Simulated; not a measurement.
# MnCuO2 (Crednerite): parallel and opposed starts

Wanted: the moments of MnCuO2 (Crednerite) and the energy of each order that was tried.

Program: an electronic-structure code. Level of theory: PBEsol with U = 6 eV on Cu d and U = 4 eV on Mn d; plane-wave spin-polarised DFT, collinear, default PAW files, self-consistent single point. Results are calculated unless marked as measured.

The database entry behind the starting cell differs from later determinations by our own check (a about 1 % short, old inner coordinates), so it need not match the best structure at ambient conditions.

### Step 1. The starting structure

The structure is monoclinic, space group C2/m (No. 12). The conventional cell has a = 5.530 Å, b = 2.884 Å, c = 5.898 Å, α = 90.00°, β = 104.60°, γ = 90.00°. Mn has 6 O at 1.79 to 2.24 Å nearest. Cu has 2 O at 2.04 Å nearest. Nearest to O lie 3 Mn at 1.79 to 2.24 Å and 1 Cu at 2.04 Å. Farther neighbours and most contacts between anions are not listed.

### Step 2. Start 1: ferro ++

A self-consistent run from these starting moments shows which magnetic state they lead to.

All moments start parallel, the simplest order.

Contents of input.yaml:

```yaml
crystal:
  lattice:
    - [2.765, -1.442, 0.0]
    - [2.765, 1.442, 0.0]
    - [-1.4867050749, 0.0, 5.7075486875]
  atoms:
    - { symbol: Mn, position: [0.0, 0.0, 0.0], spin: 4.5 }
    - { symbol: Cu, position: [0.5, 0.5, 0.5], spin: 1.0 }
    - { symbol: O, position: [0.416, 0.416, 0.143] }
    - { symbol: O, position: [0.584, 0.584, 0.857] }
magnetization:
  spin_polarized: true
kpoints:
  mp_grid: { grid: [10, 10, 4] }
hamiltonian:
  xc: pbesol
  hubbard:
    sites:
      - { species: Cu, l: d, u_eff: 6.0 }
      - { species: Mn, l: d, u_eff: 4.0 }
scf:
  occupations: { method: fermi_dirac, width: 0.1 }
checkpoint:
  write: ground.run
  compress: false
  write_wavefunctions: false
  write_every: 100000
output:
  write_density: true
  write_potential: true
  elf: true
  volumetric_format: npy
```

Command:

```bash
dft run input.yaml --threads 4 --pin off --max-ram 8192MiB --backend cpu --events-out ev --progress --plain --runs-dir out
```

Numbers of over 12 decimals in the logs are rounded to 6 here.

Log:

```text
Mn: projections on atomic orbitals take those of the free atom [Ne] 3s2 3p6 3d5 4s2, of charge +0.00 (hamiltonian.pseudopotentials.projection_atoms); the dataset's partial waves leave at most 9.0e-7 of an orbital's norm unspanned inside its sphere
Cu: projections on atomic orbitals take those of the free atom [Ne] 3s2 3p6 3d10 4s1, of charge +0.00 (hamiltonian.pseudopotentials.projection_atoms); the dataset's partial waves leave at most 2.0e-6 of an orbital's norm unspanned inside its sphere
O: projections on atomic orbitals take those of the free atom [He] 2s2 2p4, of charge +0.00 (hamiltonian.pseudopotentials.projection_atoms); the dataset's partial waves leave at most 1.9e-8 of an orbital's norm unspanned inside its sphere
Engine: dft, aarch64-unknown-linux-gnu
Pseudopotentials: kind: paw
Pseudopotential: Mn, paw, valence charge 15, recommended cutoff 420 eV (normal), Mn.paw
Pseudopotential: Cu, paw, valence charge 19, recommended cutoff 420 eV (normal), Cu.paw
Pseudopotential: O, paw, valence charge 6, recommended cutoff 420 eV (normal), O.paw
Functional definition: PBEsol
  exchange = pbesol_x
  correlation = pbesol_c
Crystal: 4 atoms, lattice volume = 45.513 Å³
Basis set: ecut = 420 eV, 883 PW (Γ)
Bands: 31, of which v1, the nominal top of the filled ones, is band 23 counted from 1 (22 counted from 0)
Symmetry: 4 space group operations
Space group: C2/m (ITA 12), of the structure as read, at distance tolerance 3.6e-5 Å
Magnetic group: BNS 12.58 (UNI 65), of the structure as read, at distance tolerance 3.6e-5 Å
k-points: 117 of 400
Non-local potential: Mn, projectors of the file, l = 0: 3, l = 1: 2, l = 2: 3, l = 3: 1
Non-local potential: Cu, projectors of the file, l = 0: 3, l = 1: 2, l = 2: 3, l = 3: 1
Non-local potential: O, projectors of the file, l = 0: 2, l = 1: 2, l = 2: 1
PAW form: soft (Blöchl's): semilocal exchange-correlation on the pseudo side does not see the compensation charge
PAW frozen core: Mn, regenerated for the run's functional, and the local potential with it (the file was generated under x = pbe(κ = 0.804, μ = 0.219515), c = pbe(β = 0.066725))
PAW frozen core: Cu, regenerated for the run's functional, and the local potential with it (the file was generated under x = pbe(κ = 0.804, μ = 0.219515), c = pbe(β = 0.066725))
PAW frozen core: O, regenerated for the run's functional, and the local potential with it (the file was generated under x = pbe(κ = 0.804, μ = 0.219515), c = pbe(β = 0.066725))
PAW one-centre angular grid: Mn, 590 points (default); XC on 64 Gauss nodes
PAW one-centre angular grid: Cu, 590 points (default); XC on 64 Gauss nodes
PAW one-centre angular grid: O, 110 points (default); XC on 64 Gauss nodes
Initial density: superposition of atomic densities (chi_scale 0.1, normalization cell, long waves kept (reshape's long-wave potential 0.39 eV rms))
Starting moments: Σ|m| = 5.5 μB on 2 of 4 sites
Initial wavefunctions: pseudopotential atomic-orbital guess
Functional: x = pbesol(κ = 0.804, μ = 0.123457), c = pbesol(β = 0.046)
SCF iter   1: F=—  HF=-11574.477073 eV  |F-HF|=—  |Δ(HF+E_count)|=         —  Δρ=1.04e-1 (↑7.67e-2 ↓1.04e-1)  dr2=4.77e0  dr2_m=2.13e0  M=4.000 μB ∫|m|=4.297 μB  β_m=0.30  ethr=3.10e-3  ⟨swp⟩=5.1  Hψ=24835  notcnv=0
preconditioner: auto → Kerker (q_TF=auto, 2.733 Å⁻¹)  [metal: Δε(μ)=0.018 eV  Ē_g=12.737 eV  σ=0.100 eV  W_gap=0.04  n_scr=16 (ndim 8)  ℏωp=30.1 eV  f_vac=0.001  D(μ)=0.37/eV (n_scr^D=2)]
spin=Collinear: Kerker preconditioning applied to the charge; magnetization (m = ρ↑ − ρ↓) channel mixes plain (no charge-response kernel on spin).
SCF iter   2: F=—  HF=-11574.171476 eV  |F-HF|=—  |Δ(HF+E_count)|=   3.06e-1  Δρ=5.90e-2 (↑5.51e-2 ↓5.90e-2)  dr2=6.02e-1  dr2_m=1.16e0  M=3.999 μB ∫|m|=4.276 μB  β_m=0.30  ethr=3.10e-3  ⟨swp⟩=3.2  Hψ=15197  notcnv=0  defer=269
SCF iter   3: F=—  HF=-11574.452188 eV  |F-HF|=—  |Δ(HF+E_count)|=   2.81e-1  Δρ=4.39e-2 (↑4.39e-2 ↓4.01e-2)  dr2=1.83e-1  dr2_m=6.58e-1  M=3.991 μB ∫|m|=4.233 μB  β_m=0.30  ethr=1.31e-3  ⟨swp⟩=2.3  Hψ=9912  notcnv=0  defer=265
SCF iter   4: F=—  HF=-11574.668862 eV  |F-HF|=—  |Δ(HF+E_count)|=   2.17e-1  Δρ=3.24e-2 (↑3.24e-2 ↓2.64e-2)  dr2=3.53e-2  dr2_m=3.54e-1  M=3.982 μB ∫|m|=4.205 μB  β_m=0.30  ethr=3.99e-4  ⟨swp⟩=2.3  Hψ=12921  notcnv=0  defer=258
SCF iter   5: F=—  HF=-11574.778496 eV  |F-HF|=—  |Δ(HF+E_count)|=   1.10e-1  Δρ=2.44e-2 (↑2.44e-2 ↓1.97e-2)  dr2=2.46e-2  dr2_m=2.00e-1  M=3.979 μB ∫|m|=4.180 μB  β_m=0.30  ethr=7.67e-5  ⟨swp⟩=1.8  Hψ=8453  notcnv=0  defer=253
SCF iter   6: F=—  HF=-11574.837999 eV  |F-HF|=—  |Δ(HF+E_count)|=   5.95e-2  Δρ=1.72e-2 (↑1.51e-2 ↓1.72e-2)  dr2=6.27e-3  dr2_m=1.06e-1  M=3.982 μB ∫|m|=4.164 μB  β_m=0.30  ethr=5.36e-5  ⟨swp⟩=2.0  Hψ=12297  notcnv=0  defer=254
SCF iter   7: F=—  HF=-11574.873669 eV  |F-HF|=—  |Δ(HF+E_count)|=   3.57e-2  Δρ=1.29e-2 (↑1.29e-2 ↓1.25e-2)  dr2=4.58e-3  dr2_m=6.62e-2  M=3.979 μB ∫|m|=4.144 μB  β_m=0.30  ethr=1.36e-5  ⟨swp⟩=2.0  Hψ=13227  notcnv=0  defer=268
Mixer restart at iter 7: flushing history
spin-set hold released at iteration 7 (site moments contracting): the magnetisation degrees of freedom join the quasi-Newton model from the next iteration; the mixer history was flushed
SCF iter   8: F=—  HF=-11574.894321 eV  |F-HF|=—  |Δ(HF+E_count)|=   2.07e-2  Δρ=9.72e-3 (↑9.72e-3 ↓9.58e-3)  dr2=2.08e-3  dr2_m=3.85e-2  M=3.979 μB ∫|m|=4.131 μB  β_m=0.65  ethr=9.96e-6  ⟨swp⟩=1.7  Hψ=10874  notcnv=0  defer=268
SCF iter   9: F=—  HF=-11574.926076 eV  |F-HF|=—  |Δ(HF+E_count)|=   3.18e-2  Δρ=2.85e-3 (↑2.85e-3 ↓7.72e-4)  dr2=1.90e-3  dr2_m=1.33e-3  M=3.979 μB ∫|m|=4.085 μB  β_m=0.71  ethr=4.53e-6  ⟨swp⟩=2.0  Hψ=13111  notcnv=0  defer=269
SCF iter  10: F=—  HF=-11574.926436 eV  |F-HF|=—  |Δ(HF+E_count)|=   3.60e-4  Δρ=1.16e-3 (↑5.86e-4 ↓1.16e-3)  dr2=2.98e-4  dr2_m=2.59e-4  M=3.980 μB ∫|m|=4.078 μB  β_m=0.82  ethr=4.12e-6  ⟨swp⟩=2.0  Hψ=12389  notcnv=0  defer=279
SCF iter  11: F=—  HF=-11574.926568 eV  |F-HF|=—  |Δ(HF+E_count)|=   1.32e-4  Δρ=2.99e-4 (↑2.18e-4 ↓2.99e-4)  dr2=4.65e-5  dr2_m=1.83e-5  M=3.981 μB ∫|m|=4.074 μB  β_m=0.91  ethr=6.48e-7  ⟨swp⟩=2.0  Hψ=10663  notcnv=0  defer=279
SCF iter  12: F=—  HF=-11574.926610 eV  |F-HF|=—  |Δ(HF+E_count)|=   4.24e-5  Δρ=3.66e-4 (↑3.44e-4 ↓3.66e-4)  dr2=1.21e-4  dr2_m=1.01e-6  M=3.981 μB ∫|m|=4.072 μB  β_m=0.62  ethr=1.01e-7  ⟨swp⟩=2.0  Hψ=12347  notcnv=0  defer=279  recentre
SCF iter  13: F=—  HF=-11574.926567 eV  |F-HF|=—  |Δ(HF+E_count)|=   4.29e-5  Δρ=3.74e-5 (↑3.74e-5 ↓3.41e-5)  dr2=3.97e-6  dr2_m=1.81e-7  M=3.981 μB ∫|m|=4.072 μB  β_m=0.81  ethr=1.01e-7  ⟨swp⟩=2.0  Hψ=12283  notcnv=0  defer=279
SCF iter  14: F=—  HF=-11574.926567 eV  |F-HF|=—  |Δ(HF+E_count)|=   8.55e-8  Δρ=2.85e-5 (↑2.85e-5 ↓2.60e-5)  dr2=1.88e-6  dr2_m=8.00e-9  M=3.981 μB ∫|m|=4.072 μB  β_m=0.91  ethr=8.63e-9  ⟨swp⟩=2.3  Hψ=9747  notcnv=0  defer=279
SCF iter  15: F=—  HF=-11574.926567 eV  |F-HF|=—  |Δ(HF+E_count)|=   3.70e-7  Δρ=8.53e-6 (↑8.53e-6 ↓6.91e-6)  dr2=1.67e-7  dr2_m=6.25e-10  M=3.981 μB ∫|m|=4.072 μB  β_m=0.95  ethr=4.08e-9  ⟨swp⟩=2.2  Hψ=9562  notcnv=0  defer=279
SCF iter  16: F=-11574.926567 eV  HF=-11574.926567 eV  |F-HF|=1.81e-8  |Δ(HF+E_count)|=   2.83e-9  Δρ=7.24e-6 (↑7.24e-6 ↓4.77e-6)  dr2=3.31e-8  dr2_m=2.92e-9  M=3.981 μB ∫|m|=4.072 μB  ethr=2.17e-10  ⟨swp⟩=5.3  Hψ=17889  notcnv=0
SCF 1 converged in 16 iterations: F = -11574.926567 eV  dr2 = 3.31e-8
  greatest PAW one-centre occupation: 1.002 electrons in one spin orbital (limit 2), on the Mn atom at site 0 (counted from 0), in its partial waves of l = 1
SCF converged after 16 iterations
Magnetization: 3.9810 μB (24.9905 up, 21.0095 down)
Absolute magnetization: 4.0794 μB (∫|ρ↑−ρ↓|, with the PAW one-centre terms)
Spin contamination: 0.0481 ħ² per cell (⟨S²⟩ above its minimum at these occupations)
Per-site moments (μB) at R_I (Å): [(3.091913, 0.738364), (0.013592, 0.840952), (0.035150, 0.738364), (0.035150, 0.738364)]
Free energy (F): -11574.926567 eV
Harris-Foulkes:  -11574.926567 eV  (|F-HF|=1.81e-8)
Internal energy: -11574.921391 eV  (E = F + TS)
E sigma→0 (E₀):  -11574.923979 eV
Entropy (-TS):   -0.005176 eV (-1.294 meV/atom)
Fermi energy:    11.313576 eV
--- Per-component energies (eV) ---
  E_band       = -772.104231
  E_kinetic    = 954.688301
  E_local      = -7715.740229  (includes V_loc(G=0)·N_el)
  E_nonlocal   = 750.292285
  E_hartree    = 3278.182031
  E_xc         = -344.708599
  E_vxc        = -443.675770  (∫ρ·V_xc dr)
  E_hubbard    = 2.215812  (on-site DFT+U / exact-exchange correction)
  E_vhub       = -35.245906  (the Hubbard potential's part of the band-sum identity)
  E_paw        = -3213.764000  (= ΣΔE_a)
  E_vpaw       = -838.795492  (= ΣTr[D̂ρ^β])
  E_aug_tail   = 0.005246  (compensation charges beyond the density's cutoff)
  E_ewald      = -5286.538666
  E_core_change = 0.446428  (= ΣΔE_core)
  E_smearing   = -0.005176  (= −TS)
  E_closure    = 0.000000  (closes the sum)
  Σ components = -11574.926567   (vs F -11574.926567, Δ=0.00e0)
--- Band table (eV; the first three rows and the last of 234) ---
  k-point 0 ↑: bands = [... 19 lower, 6.9812, 7.1806, 7.8753, 8.1671, 8.7603, 11.3275, 11.6575, 14.5961, ... 4 higher]
  k-point 1 ↑: bands = [... 19 lower, 6.7530, 6.7553, 8.1075, 8.6280, 8.9634, 11.2876, 12.0383, 14.5505, ... 4 higher]
  k-point 2 ↑: bands = [... 19 lower, 6.6112, 6.6548, 8.2842, 8.9601, 8.9907, 11.2205, 12.5944, 14.5042, ... 4 higher]
  k-point 116 ↓: bands = [... 19 lower, 7.7421, 9.2597, 12.8569, 14.2199, 14.2357, 14.5883, 15.3739, 15.4495, ... 4 higher]
Occupation matrices written to <dir>
```

Elapsed: 6.9 s, on 4 threads of Arm Neoverse V2, shared host; peak memory 0.59 GiB.

Reading the cycles: dr2 is the Hartree energy of the density residual (eV), the measure of convergence; HF is the Harris–Foulkes estimate of the energy, which meets the free energy F at convergence.

Site moment by atom:

```tsv
atom	site moment (μB)
Mn1	3.09
Cu2	0.01
O3	0.04
O4	0.04
```

The run ends ferromagnetic, with moments up to 3.09 μB; some typed moments fell under 0.15 μB.

Spin density in the ac plane of the conventional cell at fractional y = 0.000, with atoms of Mn and Cu and O within 0.2 Å of it.

Ten even steps from '_' (0.0 e/Å³) to '@' (6.3 e/Å³), each cell a mean:
```
**::______________________..**
..__________________________..
______________________________
______________________________
______________________________
______________________________
______________________________
______________________________
______________________________
______________________________
______________________________
______________________________
______________________________
--::________________________..
@@==______________________..**
```
Columns run along a (5.5 Å), rows up along c (5.9 Å), edges of the conventional cell, whose origin can differ from the input's. Atoms in or near the plane, at fractional coordinates: Mn at (0.00, 0.00), Cu at (0.50, 0.50), O at (0.42, 0.14), O at (0.58, 0.86).

Valence density in the ac plane of the conventional cell at fractional y = 0.000, with atoms of Mn and Cu and O within 0.2 Å of it. It is the smooth field of the valence electrons, not physical close to the nuclei.

Ten steps, logarithmic in the rise over the least value, from '_' (0 e/Å³) to '@' (51 e/Å³), each cell a mean:
```
##==..________..----::....==##
--..________..--++++--....::==
____________..--++++--..______
____________..::--::..________
______________......__________
____________..----::__________
__________..++%%%%==..________
__________::##@@%%==__________
__________::++##++..__________
__________..::::..____________
__________..::::..____________
________..--==--::____________
::..____::==++==::__________..
**==::..::==++--..________..==
%%**::__..::::........__..==##
```
Columns run along a (5.5 Å), rows up along c (5.9 Å), edges of the conventional cell, whose origin can differ from the input's. Atoms in or near the plane, at fractional coordinates: Mn at (0.00, 0.00), Cu at (0.50, 0.50), O at (0.42, 0.14), O at (0.58, 0.86).

ELF in the ac plane of the conventional cell at fractional y = 0.000, with atoms of Mn and Cu and O within 0.2 Å of it. It is the smooth field of the valence electrons, not physical close to the nuclei.

Ten even steps from '_' (0.02) to '@' (0.85), each cell a mean:
```
%%++::__..::::==##%%%%==::++%%
==::______..==%%****@@**..--++
..________::##@@**##@@++......
__________::**%%%%%%**::______
__________..::------::..______
__________....::::....________
......__....--****::....__....
..........::++@@**::..........
..______....--==--....______..
________............__________
________::==****++::__________
______::**%%%%%%%%==__________
::::..--%%%%==##%%--________..
##**::--%%%%##%%==..______::++
@@##--::**%%**--::====....++@@
```
Columns run along a (5.5 Å), rows up along c (5.9 Å), edges of the conventional cell, whose origin can differ from the input's. Atoms in or near the plane, at fractional coordinates: Mn at (0.00, 0.00), Cu at (0.50, 0.50), O at (0.42, 0.14), O at (0.58, 0.86).

### Step 3. Run 2 (antiferro q=(0,1/2,1/2) +−−+)

Wavevectors q are in fractions of the reciprocal vectors of the first cell as typed.

Now an order with opposed moments, at the same cutoff and smearing.

The shells start from the occupation matrices of the lowest run so far, in the hope that the orders share one orbital state.

This order needs a doubled cell of 8 atoms.

Contents of input.yaml:

```yaml
crystal:
  lattice:
    - [2.765, -1.442, 0.0]
    - [5.53, 2.884, 0.0]
    - [1.2782949251, 1.442, 5.7075486875]
  atoms:
    - { symbol: Mn, position: [0.0, 0.0, 0.0], spin: 4.5 }
    - { symbol: Mn, position: [0.0, 0.5, 0.0], spin: -4.5 }
    - { symbol: Cu, position: [0.5, 0.0, 0.5], spin: -1.0 }
    - { symbol: Cu, position: [0.5, 0.5, 0.5], spin: 1.0 }
    - { symbol: O, position: [0.416, 0.1365, 0.143] }
    - { symbol: O, position: [0.416, 0.6365, 0.143] }
    - { symbol: O, position: [0.584, 0.8635, 0.857] }
    - { symbol: O, position: [0.584, 0.3635, 0.857] }
magnetization:
  spin_polarized: true
kpoints:
  mp_grid: { grid: [9, 5, 4] }
hamiltonian:
  xc: pbesol
  hubbard:
    occupation_matrices:
      a0_more:
        matrix:
          - [0.9892, 0.0037, 0.0, -0.0087, 0.0]
          - [0.0037, 0.9843, 0.0, 0.0144, 0.0]
          - [0.0, 0.0, 0.6605, 0.0, -0.2513]
          - [-0.0087, 0.0144, 0.0, 0.9718, 0.0]
          - [0.0, 0.0, -0.2513, 0.0, 0.7991]
      a0_less:
        matrix:
          - [0.0722, 0.0019, 0.0, 0.0105, 0.0]
          - [0.0019, 0.0998, 0.0, -0.0337, 0.0]
          - [0.0, 0.0, 0.222, 0.0, 0.1027]
          - [0.0105, -0.0337, 0.0, 0.1284, 0.0]
          - [0.0, 0.0, 0.1027, 0.0, 0.1668]
      a1_more:
        matrix:
          - [0.9298, -0.0042, 0.0, -0.002, 0.0]
          - [-0.0042, 0.9977, 0.0, 0.0001, 0.0]
          - [0.0, 0.0, 0.997, 0.0, 0.0002]
          - [-0.002, 0.0001, 0.0, 0.9951, 0.0]
          - [0.0, 0.0, 0.0002, 0.0, 0.9963]
      a1_less:
        matrix:
          - [0.9272, -0.0021, 0.0, -0.0012, 0.0]
          - [-0.0021, 0.9979, 0.0, 0.0001, 0.0]
          - [0.0, 0.0, 0.9975, 0.0, -0.0004]
          - [-0.0012, 0.0001, 0.0, 0.995, 0.0]
          - [0.0, 0.0, -0.0004, 0.0, 0.9961]
    sites:
      - { site: 0, l: d, u_eff: 4.0, starting_ns: [{ spin: up, occupation_matrix: a0_more }, { spin: down, occupation_matrix: a0_less }] }
      - { site: 1, l: d, u_eff: 4.0, starting_ns: [{ spin: up, occupation_matrix: a0_less }, { spin: down, occupation_matrix: a0_more }] }
      - { site: 2, l: d, u_eff: 6.0, starting_ns: [{ spin: up, occupation_matrix: a1_less }, { spin: down, occupation_matrix: a1_more }] }
      - { site: 3, l: d, u_eff: 6.0, starting_ns: [{ spin: up, occupation_matrix: a1_more }, { spin: down, occupation_matrix: a1_less }] }
scf:
  occupations: { method: fermi_dirac, width: 0.1 }
  lower_state_search: "off"
checkpoint:
  write: ground.run
  compress: false
  write_wavefunctions: false
  write_every: 100000
```

Log:

```text
[...]
Crystal: 8 atoms, lattice volume = 91.027 Å³
Basis set: ecut = 420 eV, 1773 PW (Γ)
Bands: 62, of which v1, the nominal top of the filled ones, is band 46 counted from 1 (45 counted from 0)
Symmetry: 2 space group operations
[...]
k-points: 91 of 180
[...]
Starting moments: Σ|m| = 11 μB on 4 of 8 sites
Starting magnetic order: antiferromagnet; a translation exchanges its spin sublattices: spin-degenerate at every k-point
[...]
the translation (0, 0.5, 0) carries every atom to within crystal.symmetry.tolerance of an atom of its element with the starting moment reversed, but both spin channels are solved: the dense FFT box has an odd point count along it
SCF iter   1: F=—  HF=-23150.110613 eV  |F-HF|=—  |Δ(HF+E_count)|=         —  Δρ=9.47e-2 (↑9.47e-2 ↓9.47e-2)  dr2=9.57e0  dr2_m=4.76e0  M=-0.000 μB ∫|m|=7.901 μB  β_m=0.30  ethr=3.10e-3  ⟨swp⟩=5.0  Hψ=37745  notcnv=0  defer=200
[...]
spin=Collinear: Resta preconditioning applied to the charge; magnetization (m = ρ↑ − ρ↓) channel mixes plain (no charge-response kernel on spin).
SCF iter   2: F=—  HF=-23149.140460 eV  |F-HF|=—  |Δ(HF+E_count)|=   9.70e-1  Δρ=5.94e-2 (↑5.94e-2 ↓5.94e-2)  dr2=7.75e-1  dr2_m=2.58e0  M=0.000 μB ∫|m|=7.996 μB  β_m=0.30  ethr=3.10e-3  ⟨swp⟩=3.0  Hψ=22854  notcnv=0  defer=964
[...]
SCF iter  16: F=-23150.038085 eV  HF=-23150.038085 eV  |F-HF|=8.67e-9  |Δ(HF+E_count)|=   2.35e-8  Δρ=1.93e-6 (↑1.93e-6 ↓1.88e-6)  dr2=9.96e-9  dr2_m=1.15e-10  M=0.000 μB ∫|m|=7.773 μB  ethr=5.41e-11  ⟨swp⟩=1.0  Hψ=30372  notcnv=0
SCF 1 converged in 16 iterations: F = -23150.038085 eV  dr2 = 9.96e-9
[...]
SCF converged after 16 iterations
an eigenvalue changed by more than its tolerance at an iteration that met the thresholds in force, so the SCF went on 1 time: the last check found none over its tolerance
Magnetization: 0.0000 μB (46.0000 up, 46.0000 down)
Absolute magnetization: 7.7895 μB (∫|ρ↑−ρ↓|, with the PAW one-centre terms)
[...]
Per-site moments (μB) at R_I (Å): [(3.033495, 0.738364), (-3.033495, 0.738364), (-6.155289869786317e-6, 0.840952), (6.171622211375339e-6, 0.840952), (0.032821, 0.738364), (-0.032822, 0.738364), (0.032821, 0.738364), (-0.032822, 0.738364)]
Free energy (F): -23150.038085 eV
[...]
Internal energy: -23150.036848 eV  (E = F + TS)
E sigma→0 (E₀):  -23150.037467 eV
Entropy (-TS):   -0.001237 eV (-0.155 meV/atom)
Fermi energy:    11.066750 eV
[...]
--- Specified on-site occupations, and those of the state reported ---
  electrons in the specified blocks: 29.8474 specified, 29.9116 found
  site 0 (l=d) ↓: largest change of an orbital's occupation 0.0230; electrons 0.6892 specified, 0.7387 found; spectral distance 0.0264
  site 1 (l=d) ↑: largest change of an orbital's occupation 0.0230; electrons 0.6892 specified, 0.7387 found; spectral distance 0.0264
[...]
Occupation matrices written to <dir>
```

Elapsed: 23 s, on 4 threads; peak memory 1.1 GiB.

Site moment by atom:

```tsv
atom	site moment (μB)
Mn1	3.03
Mn2	-3.03
Cu3	0.00
Cu4	0.00
O5	0.03
O6	-0.03
O7	0.03
O8	-0.03
```

The run ends antiferromagnetic, with moments up to 3.03 μB; some typed moments fell under 0.15 μB, 23.1 meV an atom below the first run in free energy.

(Continued in part 2 of 2.)

[Logs and program files are shortened in this print: banners, set-up blocks, solver, clock and traceback lines can be left out without a mark of their own.]

[Logs are printed without paths, hosts, clocks, repeated set-up lines and the standing remarks that a program may print on its own settings, such as how far it seeks lower states.]

[Hosts, paths, dates, database ids (printed as entryN), source tags and the programs' standing remarks are cut or masked in the printed files.]

[Where a cell is said to come from a database of computed structures, the database is the Materials Project.]
